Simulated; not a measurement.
## V_Br (site 2) in SrBr2 (Pnma): charge-transition levels and formation energies

Wanted: the transition levels of a vacancy in SrBr2 (Pnma), from a cell of 72 host atoms with 1 Br taken out.

Method: place-levels on PBEsol runs: charge-transition levels and formation energies with image-charge correction and potential alignment at the atomic sites; PAW set soft_1.

## 1. Starting point

The cell holds 71 atoms: 24 Sr and 47 Br. Cell: a = 11.228 Å, b = 14.057 Å, c = 15.403 Å, α = 90.0°, β = 90.0°, γ = 90.0°. It derives from SrBr2 (space group Pnma). Nearest the centre at fractional (0.390, 0.583, 0.309): Sr28 at 3.12 Å, Sr50 at 3.12 Å, Sr27 at 3.12 Å, Sr26 at 3.13 Å, Br54 at 3.79 Å, Br30 at 3.79 Å, Br35 at 3.84 Å, Br53 at 3.85 Å.

Structure file:

```xyz
71
Lattice="11.2284 0.0000 0.0000 0.0000 14.0567 0.0000 0.0000 0.0000 15.4034" Properties=species:S:1:pos:R:3 pbc="T T T"
Sr    9.3400    1.1714    1.0496
Sr    1.8883    3.5142    6.6521
Sr    3.7258    1.1714    2.8012
Sr    7.5025    3.5142    4.9005
Br    4.3842    3.5142    4.7567
Br    6.8442    1.1714    2.9450
Br    1.4026    1.1714    4.7745
Br    1.2300    1.1714    0.9059
Br    7.0168    1.1714    6.7780
Br    9.8258    3.5142    2.9272
Br    9.9984    3.5142    6.7958
Br    4.2116    3.5142    0.9236
Sr    9.3400    1.1714    8.7513
Sr    1.8883    3.5142   14.3538
Sr    3.7258    1.1714   10.5029
Sr    7.5025    3.5142   12.6022
Br    4.3842    3.5142   12.4584
Br    6.8442    1.1714   10.6466
Br    1.4026    1.1714   12.4762
Br    1.2300    1.1714    8.6076
Br    7.0168    1.1714   14.4797
Br    9.8258    3.5142   10.6289
Br    9.9984    3.5142   14.4975
Br    4.2116    3.5142    8.6253
Sr    9.3400    5.8570    1.0496
Sr    1.8883    8.1997    6.6521
Sr    3.7258    5.8570    2.8012
Sr    7.5025    8.1997    4.9005
Br    6.8442    5.8570    2.9450
Br    1.4026    5.8570    4.7745
Br    1.2300    5.8570    0.9059
Br    7.0168    5.8570    6.7780
Br    9.8258    8.1997    2.9272
Br    9.9984    8.1997    6.7958
Br    4.2116    8.1997    0.9236
Sr    9.3400    5.8570    8.7513
Sr    1.8883    8.1997   14.3538
Sr    3.7258    5.8570   10.5029
Sr    7.5025    8.1997   12.6022
Br    4.3842    8.1997   12.4584
Br    6.8442    5.8570   10.6466
Br    1.4026    5.8570   12.4762
Br    1.2300    5.8570    8.6076
Br    7.0168    5.8570   14.4797
Br    9.8258    8.1997   10.6289
Br    9.9984    8.1997   14.4975
Br    4.2116    8.1997    8.6253
Sr    9.3400   10.5425    1.0496
Sr    1.8883   12.8853    6.6521
Sr    3.7258   10.5425    2.8012
Sr    7.5025   12.8853    4.9005
Br    4.3842   12.8853    4.7567
Br    6.8442   10.5425    2.9450
Br    1.4026   10.5425    4.7745
Br    1.2300   10.5425    0.9059
Br    7.0168   10.5425    6.7780
Br    9.8258   12.8853    2.9272
Br    9.9984   12.8853    6.7958
Br    4.2116   12.8853    0.9236
Sr    9.3400   10.5425    8.7513
Sr    1.8883   12.8853   14.3538
Sr    3.7258   10.5425   10.5029
Sr    7.5025   12.8853   12.6022
Br    4.3842   12.8853   12.4584
Br    6.8442   10.5425   10.6466
Br    1.4026   10.5425   12.4762
Br    1.2300   10.5425    8.6076
Br    7.0168   10.5425   14.4797
Br    9.8258   12.8853   10.6289
Br    9.9984   12.8853   14.4975
Br    4.2116   12.8853    8.6253
```

Known beforehand: the electronic dielectric constant, (3.26, 3.26, 3.29), and the static one, (6.43, 6.55, 6.35), from a response run on this crystal (DFPT, PBEsol) at that run's own cell.

The cell's shortest repeat is 11.2 Å.

## 2. What was run first

A transition level is the Fermi level at which two charge states cost the same, so each charge needs its own total energy, at its own relaxed structure.

Random displacements of about 0.05 Å break the site symmetry at the start, so that the relaxation can reach a distorted minimum if there is one. Forces are taken at one point at (¼, ¼, ¼). The cell holds 1 electron more than the neutral one, with a uniform background that keeps it neutral on the whole.

The sampling was tested on the host first: at the k-points planned (1x1x1 shifted 0.25 0.25 0.25) its energy lies 0.000 eV an atom from the dense-mesh value, under the bound of 0.02 eV set for this test; that bounds the host's error, not the defect's.

One state's input; the others differ in charge, spin, start and seed, and in occupations where the table says so.

qm1.relax/input.yaml reads:

```yaml
crystal:
  lattice:
    - [11.2283681, 0.0, 0.0]
    - [0.0, 4.68556281, 0.0]
    - [0.0, 0.0, 7.70168959]
  atoms:
    - { symbol: Sr, position: [0.83182333, 0.25, 0.13628497] }
    - { symbol: Sr, position: [0.16817667, 0.75, 0.86371503] }
    - { symbol: Sr, position: [0.33182333, 0.25, 0.36371503] }
    - { symbol: Sr, position: [0.66817667, 0.75, 0.63628497] }
    - { symbol: Br, position: [0.39045606, 0.75, 0.61762279] }
    - { symbol: Br, position: [0.60954394, 0.25, 0.38237721] }
    - { symbol: Br, position: [0.12491414, 0.25, 0.6199282] }
    - { symbol: Br, position: [0.10954394, 0.25, 0.11762279] }
    - { symbol: Br, position: [0.62491414, 0.25, 0.8800718] }
    - { symbol: Br, position: [0.87508586, 0.75, 0.3800718] }
    - { symbol: Br, position: [0.89045606, 0.75, 0.88237721] }
    - { symbol: Br, position: [0.37508586, 0.75, 0.1199282] }
  supercell: [1, 3, 2]
  defects: [{ vacancy: 28 }]
total_charge: -1
basis:
  ecutwfc: 420
  xc_grid: 2
hamiltonian:
  xc: pbesol
  pseudopotentials: { kind: paw, paw: { folder: soft_1 }, xc_functional: pbe }
kpoints:
  mp_grid: { grid: [1, 1, 1], shift: [0.25, 0.25, 0.25] }
scf:
  occupations: { method: fixed }
  max_iter: 80
output:
  forces: true
  charged_corrections: { epsilon: [3.26, 3.26, 3.29], static_epsilon: [6.43, 6.55, 6.35] }
relax:
  f_tol: 0.02
  max_steps: 80
  random_displacement: { amplitude: 0.05, seed: 1322 }
checkpoint:
  write: "../qm1.relax.run"
  compress: false
  write_wavefunctions: true
  write_every: 100000
```

The run is started by

```console
$ dft run input.yaml --threads 4 --pin off --max-ram 15073MiB --backend cpu --events-out ev --progress --plain --runs-dir out
```

Defect states can disperse in a cell of this size, so the energy is taken again at a 2×2×2 shifted mesh, on the relaxed structure.

The run of this state that the levels use, under PBEsol:

qm1.point/input.yaml reads:

```yaml
crystal:
  checkpoint: "../qm1.relax.run"
  host: checkpoint
total_charge: -1
basis:
  ecutwfc: 420
  xc_grid: 2
hamiltonian:
  xc: pbesol
  pseudopotentials: { kind: paw, paw: { folder: soft_1 }, xc_functional: pbe }
kpoints:
  mp_grid: { grid: [2, 2, 2], shift: [0.5, 0.5, 0.5] }
scf:
  occupations: { method: fermi_dirac, width: 0.01 }
  max_iter: 80
output:
  forces: true
  eigenvalues: true
  charged_corrections:
    epsilon: [3.26, 3.26, 3.29]
    static_epsilon: [6.43, 6.55, 6.35]
    defect_position: [0.390456, 0.583333, 0.308811]
  eigenstates: { localisation: true }
  populations: true
  band_densities: [{ bands: [v1, v1] }, { bands: [c1, c1] }]
  write_density: true
  write_potential: true
  volumetric_format: npy
checkpoint:
  read: "../qm1.relax.run"
  write: "../qm1.point.run"
  compress: false
  write_wavefunctions: false
  write_every: 100000
```

Relaxations under PBEsol at one point at (¼, ¼, ¼); times on 4 threads of Arm Neoverse V2, shared host:

```csv
charge,moment (μB),occupations,outcome,steps,largest displacement against the far atoms (Å),time
−1,0,fixed,converged,6,0.45,3.6 min
0,1,fixed,converged,4,0.07,5.2 min
+1,0,fixed,converged,6,0.51,3.7 min
```

Single points under PBEsol at a 2×2×2 shifted mesh; times on 4 threads of Arm Neoverse V2, shared host:

```csv
charge,moment (μB),occupations,outcome,time
−1,0,fermi-dirac,converged,4.2 min
0,1,fermi-dirac,converged,12 min
+1,0,fermi-dirac,converged,4.3 min
```

Distances (Å) from the ideal centre to the nearest atoms after relaxation with PBEsol:

```csv
charge,moment (μB),1.,2.,3.,4.,5.,6.
−1,0,Sr 2.68,Sr 2.86,Sr 2.91,Sr 2.92,Br 3.83,Br 3.89
0,1,Sr 3.06,Sr 3.09,Sr 3.09,Sr 3.12,Br 3.74,Br 3.74
+1,0,Br 3.31,Br 3.32,Sr 3.38,Sr 3.40,Sr 3.41,Sr 3.42
```

## 3. Placing the levels, PBEsol

A charged cell interacts with its images and the background, and its potential has another zero than the host's. place-levels removes the first by a point-charge model, screened by the static dielectric constant since the ions have relaxed around the charge, and the second by comparing potentials at atoms far from the defect.

The host is a run of the defect-free crystal in the same cutoffs, grids and k-points, so that basis and sampling errors cancel in part in the differences. The host is run in a cell of 12 atoms on a matching mesh. Its band edges are searched through the zone by a band path, so the gap is smaller than, or equal to, that on the mesh. Chemical potentials are energies per atom of Br (solid Br2 (Cmce)), run with the same functional and cutoff.

levels.point.yaml reads:

```yaml
host:
  run: host.point.run
states: [qm1.point.run, q0_M1.point.run, qp1.point.run]
geometry_from:
  qm1.point.run: qm1.relax.run
  q0_M1.point.run: q0_M1.relax.run
  qp1.point.run: qp1.relax.run
  host.point.run: host.relax.run
chemical_potentials:
  Br:
    energy: -2736.484622
    dataset: "<sha256 of the dataset>"
epsilon: [3.26, 3.26, 3.29]
static_epsilon: [6.43, 6.55, 6.35]
vertical:
  - { from: qm1.point.run, to: qm1.point_neutral.run }
  - { from: qp1.point.run, to: qp1.point_neutral.run }
```

The run is started by

```console
$ dft place-levels levels.point.yaml -- --threads 4 --pin off --max-ram 15073MiB
```

Numbers of over 12 decimals in the logs are rounded to 6 here.

Output:

```text
[... repeated set-up lines and file paths are left out, and long positions are rounded to six places ...]
(+1/0) 3.640 eV above the valence edge, 0.783 eV under the conduction edge
(0/-1) 4.261 eV above the valence edge, 0.163 eV under the conduction edge
formation energy of charge +1: +0.325 eV with the Fermi level at the valence edge
formation energy of charge 0: +3.965 eV with the Fermi level at the valence edge
formation energy of charge -1: +8.226 eV with the Fermi level at the valence edge
vertical -1 to 0: no energy, since no alignment is typed
  the change from vertical[0].from (qm1.point.run) to vertical[0].to (qm1.point_neutral.run): by its potential at epsilon [3.26, 3.26, 3.29] it stands at 0.365 0.583 0.290, with an rms radius of about 2.4 Å (1.4 1.5 1.4 Å across the planes of the cell's [...]
vertical +1 to 0: no energy, since no alignment is typed
  the change from vertical[1].from (qp1.point.run) to vertical[1].to (qp1.point_neutral.run): by its potential at epsilon [3.26, 3.26, 3.29] it stands at 0.411 0.583 0.287, with an rms radius of about 3.6 Å (2.0 2.1 2.1 Å across the planes of the cell's [...]
  edges by pbesol, gap 4.424 eV; the host is sampled to repeats of 35.98 Å
  the defect's cells are sampled to repeats of 35.98 Å, like sampling
  charge +1: -212585.1868 eV with its correction of +0.099 eV, at epsilon [6.43, 6.55, 6.35], aligned at sites: -0.1307 eV, mean over 53 atomic sites at or beyond 5.61 Å from the defect at [0.3905, 0.5833, 0.3088], with -0.002261 for the charge's moments and [...]
  charge 0: +0.000 eV for its dipole among its images, +0.000 omitted
  charge -1: -212571.6011 eV with its correction of +0.305 eV, at epsilon [6.43, 6.55, 6.35], aligned at sites: -0.0758 eV, mean over 53 atomic sites at or beyond 5.61 Å from the defect at [0.3905, 0.5833, 0.3088], with +0.000000 for the charge's moments and [...]
  of states[2] (qp1.point.run): it parts from the run at its places by a charge that spreads by about 2 Å along one vector (1.9 Å or more is wide), by its potential at epsilon [3.26, 3.26, 3.29], taken for that of held ions (one typed too small widens it), [...]
  of states[1] (q0_M1.point.run): stability_check_not_made
  of states[0] (qm1.point.run): its displacements don't fall off away from the defect: farther atoms stand 0.038 Å off the host's places. [...]
  of vertical[0].from (qm1.point.run): its displacements don't fall off away from the defect: farther atoms stand 0.038 Å off the host's places. [...]
  of vertical[0].to (qm1.point_neutral.run): its displacements don't fall off away from the defect: farther atoms stand 0.038 Å off the host's places. [...]
  of vertical[1].from (qp1.point.run): its displacements don't fall off away from the defect: farther atoms stand 0.057 Å off the host's places. [...]
  of vertical[1].to (qp1.point_neutral.run): its displacements don't fall off away from the defect: farther atoms stand 0.057 Å off the host's places. [...]
```

Elapsed: 0.3 s, on 4 threads of Arm Neoverse V2, shared host.

Under PBEsol the gap is 4.42 eV, (+1/0) 3.64, (0/−1) 4.26 eV.

Levels between the charges placed, in eV above the valence top:

```csv
,gap (eV),(+1/0),(0/−1)
PBEsol,4.42,3.64,4.26
```

Corrections by state:

```csv
charge,moment (μB),image terms and alignment (eV),band filling (eV),ε used,"over the lowest of its charge, as the program ranks them, band filling apart (eV)"
+1,0.0,0.099,-,"principal values (6.35, 6.43, 6.55)",0.000
0,1.0,0.000,-,-,0.000
−1,0.0,0.305,-,"principal values (6.35, 6.43, 6.55)",0.000
```

The charged structures listed were also run neutral, and place-levels reads from each pair, by the potential or the spins, how wide the charge is by which they differ; that can be the carrier of either run.

```csv
charge,rms radius (Å),spread where it is widest against the cell (Å),wide from (Å),reading
+1,3.6,2.01,1.94,wide
−1,2.4,1.37,1.94,narrow
```

The neutral runs of these pairs need not share the spin of the lowest neutral state, and very wide values only mean spread over the cell.

From the program's caveats on the states, each cut to its opening words:

- charge +1: it parts from the run at its places by a charge that spreads by about 2 Å along one vector (1.9 Å or more is wide), by its potential at epsilon [3.26, 3.26, [...]
- charge +1: its displacements don't fall off away from the defect: farther atoms stand 0.057 Å off the host's places
- charge 0 (1 μB): flagged: stability check not made
- charge −1: its displacements don't fall off away from the defect: farther atoms stand 0.038 Å off the host's places

The host's formation energy from the elements is -2.143 eV per atom; it sets how far the chemical potentials can move.

Limit set by the element alone; other compounds of these elements are not counted. Chemical potentials from the elements' reference states: Br 0.00 eV, Sr -6.43 eV. Formation energies (Br-rich), with the Fermi level at the valence top and at the conduction bottom (gap 4.42 eV):

```csv
charge,at valence top (eV),at conduction bottom (eV),correction included (eV)
+1,0.32,4.75,0.10
0,3.97,3.97,0.00
−1,8.23,3.80,0.31
```

| Fermi level (eV) | lowest formation energy (eV) |
| --- | --- |
| 0.00 | 0.32 |
| 0.40 | 0.73 |
| 0.80 | 1.13 |
| 1.21 | 1.53 |
| 1.61 | 1.93 |
| 2.01 | 2.33 |
| 2.41 | 2.74 |
| 2.82 | 3.14 |
| 3.22 | 3.54 |
| 3.62 | 3.95 |
| 4.02 | 3.97 |
| 4.42 | 3.80 |

Limit set by the element alone; other compounds of these elements are not counted. Chemical potentials from the elements' reference states: Sr 0.00 eV, Br -3.21 eV. Formation energy by charge state (Sr-rich; gap 4.42 eV):

```csv
charge,at valence top (eV),at conduction bottom (eV),correction included (eV)
+1,-2.89,1.53,0.10
0,0.75,0.75,0.00
−1,5.01,0.59,0.31
```

| Fermi level (eV) | lowest formation energy (eV) |
| --- | --- |
| 0.00 | -2.89 |
| 0.40 | -2.49 |
| 0.80 | -2.09 |
| 1.21 | -1.68 |
| 1.61 | -1.28 |
| 2.01 | -0.88 |
| 2.41 | -0.47 |
| 2.82 | -0.07 |
| 3.22 | 0.33 |
| 3.62 | 0.73 |
| 4.02 | 0.75 |
| 4.42 | 0.59 |

## 4. Effect of the sampling

The relaxations' own energies give the levels at their sampling, for comparison.

levels.relax_mesh.yaml reads:

```yaml
host:
  run: host.relax.run
states: [qm1.relax.run, q0_M1.relax.run, qp1.relax.run]
chemical_potentials:
  Br:
    energy: -2736.484622
    dataset: "<sha256 of the dataset>"
```

The run is started by

```console
$ dft place-levels levels.relax_mesh.yaml -- --threads 4 --pin off --max-ram 15073MiB
```

Output:

```text
(+1/0) 3.641 eV above the valence edge, 0.783 eV under the conduction edge
(0/-1) 4.261 eV above the valence edge, 0.162 eV under the conduction edge
formation energy of charge +1: +0.325 eV with the Fermi level at the valence edge
formation energy of charge 0: +3.966 eV with the Fermi level at the valence edge
formation energy of charge -1: +8.227 eV with the Fermi level at the valence edge
  edges by pbesol, gap 4.424 eV; the host is sampled to repeats of 17.99 Å
[... the lines on each state left out ...]
```

Elapsed: 0.1 s, on 4 threads.

Levels between neighbouring charges, in eV above the valence top:

```csv
,gap (eV),(+1/0),(0/−1)
"one point at (¼, ¼, ¼)",4.42,3.64,4.26
a 2×2×2 shifted mesh,4.42,3.64,4.26
```

Going from one point at (¼, ¼, ¼) to a 2×2×2 shifted mesh moves the levels that carry no band-filling term by up to 0.00 eV and formation energies against the elements by up to 0.00 eV.

## 5. Levels against the band edges, r2SCAN

r2SCAN on the same structure is run to see how far the result rests on the functional, though not on the errors that semilocal functionals share; the sampling changes too, to one point at (¼, ¼, ¼), so differences hold both changes.

qm1.r2scan/input.yaml reads:

```yaml
crystal:
  checkpoint: "../qm1.relax.run"
  host: checkpoint
total_charge: -1
basis:
  ecutwfc: 500
  xc_grid: 2
hamiltonian:
  xc: r2scan
  pseudopotentials: { kind: paw, paw: { folder: soft_1 } }
kpoints:
  mp_grid: { grid: [1, 1, 1], shift: [0.25, 0.25, 0.25] }
scf:
  occupations: { method: fermi_dirac, width: 0.01 }
  max_iter: 80
output:
  forces: true
  eigenvalues: true
  charged_corrections:
    epsilon: [3.26, 3.26, 3.29]
    static_epsilon: [6.43, 6.55, 6.35]
    defect_position: [0.390456, 0.583333, 0.308811]
  eigenstates: { localisation: true }
  populations: true
  band_densities: [{ bands: [v1, v1] }, { bands: [c1, c1] }]
  write_density: true
  write_potential: true
  volumetric_format: npy
  elf: true
checkpoint:
  write: "../qm1.r2scan.run"
  compress: false
  write_wavefunctions: false
  write_every: 100000
```

Wall time 2.2 min (4 threads); peak memory 5.8 GiB; 8.7 min of CPU time.

levels.r2scan.yaml reads:

```yaml
host:
  run: host.r2scan.run
states: [qm1.r2scan.run, q0_M1.r2scan.run, qp1.r2scan.run]
geometry_from:
  qm1.r2scan.run: qm1.relax.run
  q0_M1.r2scan.run: q0_M1.relax.run
  qp1.r2scan.run: qp1.relax.run
  host.r2scan.run: host.relax.run
chemical_potentials:
  Br:
    energy: -2792.869391
    dataset: "<sha256 of the dataset>"
```

The run is started by

```console
$ dft place-levels levels.r2scan.yaml -- --threads 4 --pin off --max-ram 15073MiB
```

Output:

```text
(+1/0) 3.904 eV above the valence edge, 1.367 eV under the conduction edge
(0/-1) 4.747 eV above the valence edge, 0.525 eV under the conduction edge
formation energy of charge +1: +0.394 eV with the Fermi level at the valence edge
formation energy of charge 0: +4.298 eV with the Fermi level at the valence edge
formation energy of charge -1: +9.045 eV with the Fermi level at the valence edge
  edges by r2scan, gap 5.272 eV; the host is sampled to repeats of 17.99 Å
[... the lines on each state left out ...]
```

The job ended after 0.17 s (4 threads).

Under r2SCAN the gap is 5.27 eV, (+1/0) 3.90, (0/−1) 4.75 eV.

## 6. Side by side

Levels between neighbouring charges, in eV above each run's own valence top:

```csv
,gap (eV),(+1/0),(0/−1),CPU time a state at this stage (restarts are quicker than cold starts)
"PBEsol, 2×2×2 shifted mesh",4.42,3.64,4.26,26 min
"r2SCAN on PBEsol structures, (¼, ¼, ¼)",5.27,3.90,4.75,15 min
```

## 7. Outcome

* gap of the host: 4.42 eV (PBEsol)
* level (plus 1/0): 3.64 eV above the valence top
* level (0/minus 1): 4.26 eV above the valence top
* lowest of the charges placed, just above the valence top (0.02 eV): +1
* lowest of the charges placed, just below the conduction bottom (0.02 eV): −1
* lowest formation energy at mid-gap of the charges run, Br-rich: 2.54 eV
* lowest formation energy at mid-gap of the charges run, Sr-rich: -0.68 eV

What this shows: Of the charges placed (−1, 0 and +1), the lowest changes at 3.64 eV (+1/0) and 4.26 eV (0/−1) above the valence top, in a gap of 4.42 eV. (0/−1) lies nearer to a band edge than the share of the finite-size correction in it (0.31 eV), and that correction holds for a localised charge alone. Charges above +1 and below −1 were not placed, so these runs say nothing of levels that involve them. States placed: +1 at 0 μB; 0 at 1 μB; −1 at 0 μB. Other spin states or structures, where not listed, weren't placed. Going from one point at (¼, ¼, ¼) to a 2×2×2 shifted mesh moves the levels that carry no band-filling term by up to 0.00 eV and formation energies against the elements by up to 0.00 eV. What this leaves open: PBEsol makes the gap too small and tends to spread out bound carriers.

[Logs are printed without paths, hosts, clocks, repeated set-up lines and the standing remarks that a program may print on its own settings, such as how far it seeks lower states.]

[Hosts, paths, dates, database ids (printed as entryN), source tags and the programs' standing remarks are cut or masked in the printed files.]

[Where a table of states has a column of steps, it counts the stored structures, which are thinned; the runs took as many ionic steps or more.]

[A defect's name tells the site on which it was built; relaxed atoms can leave that site.]

[For some hosts the program warned that the k-mesh of the response run may be too coarse for force constants and the static dielectric constant; such warnings are not shown here.]
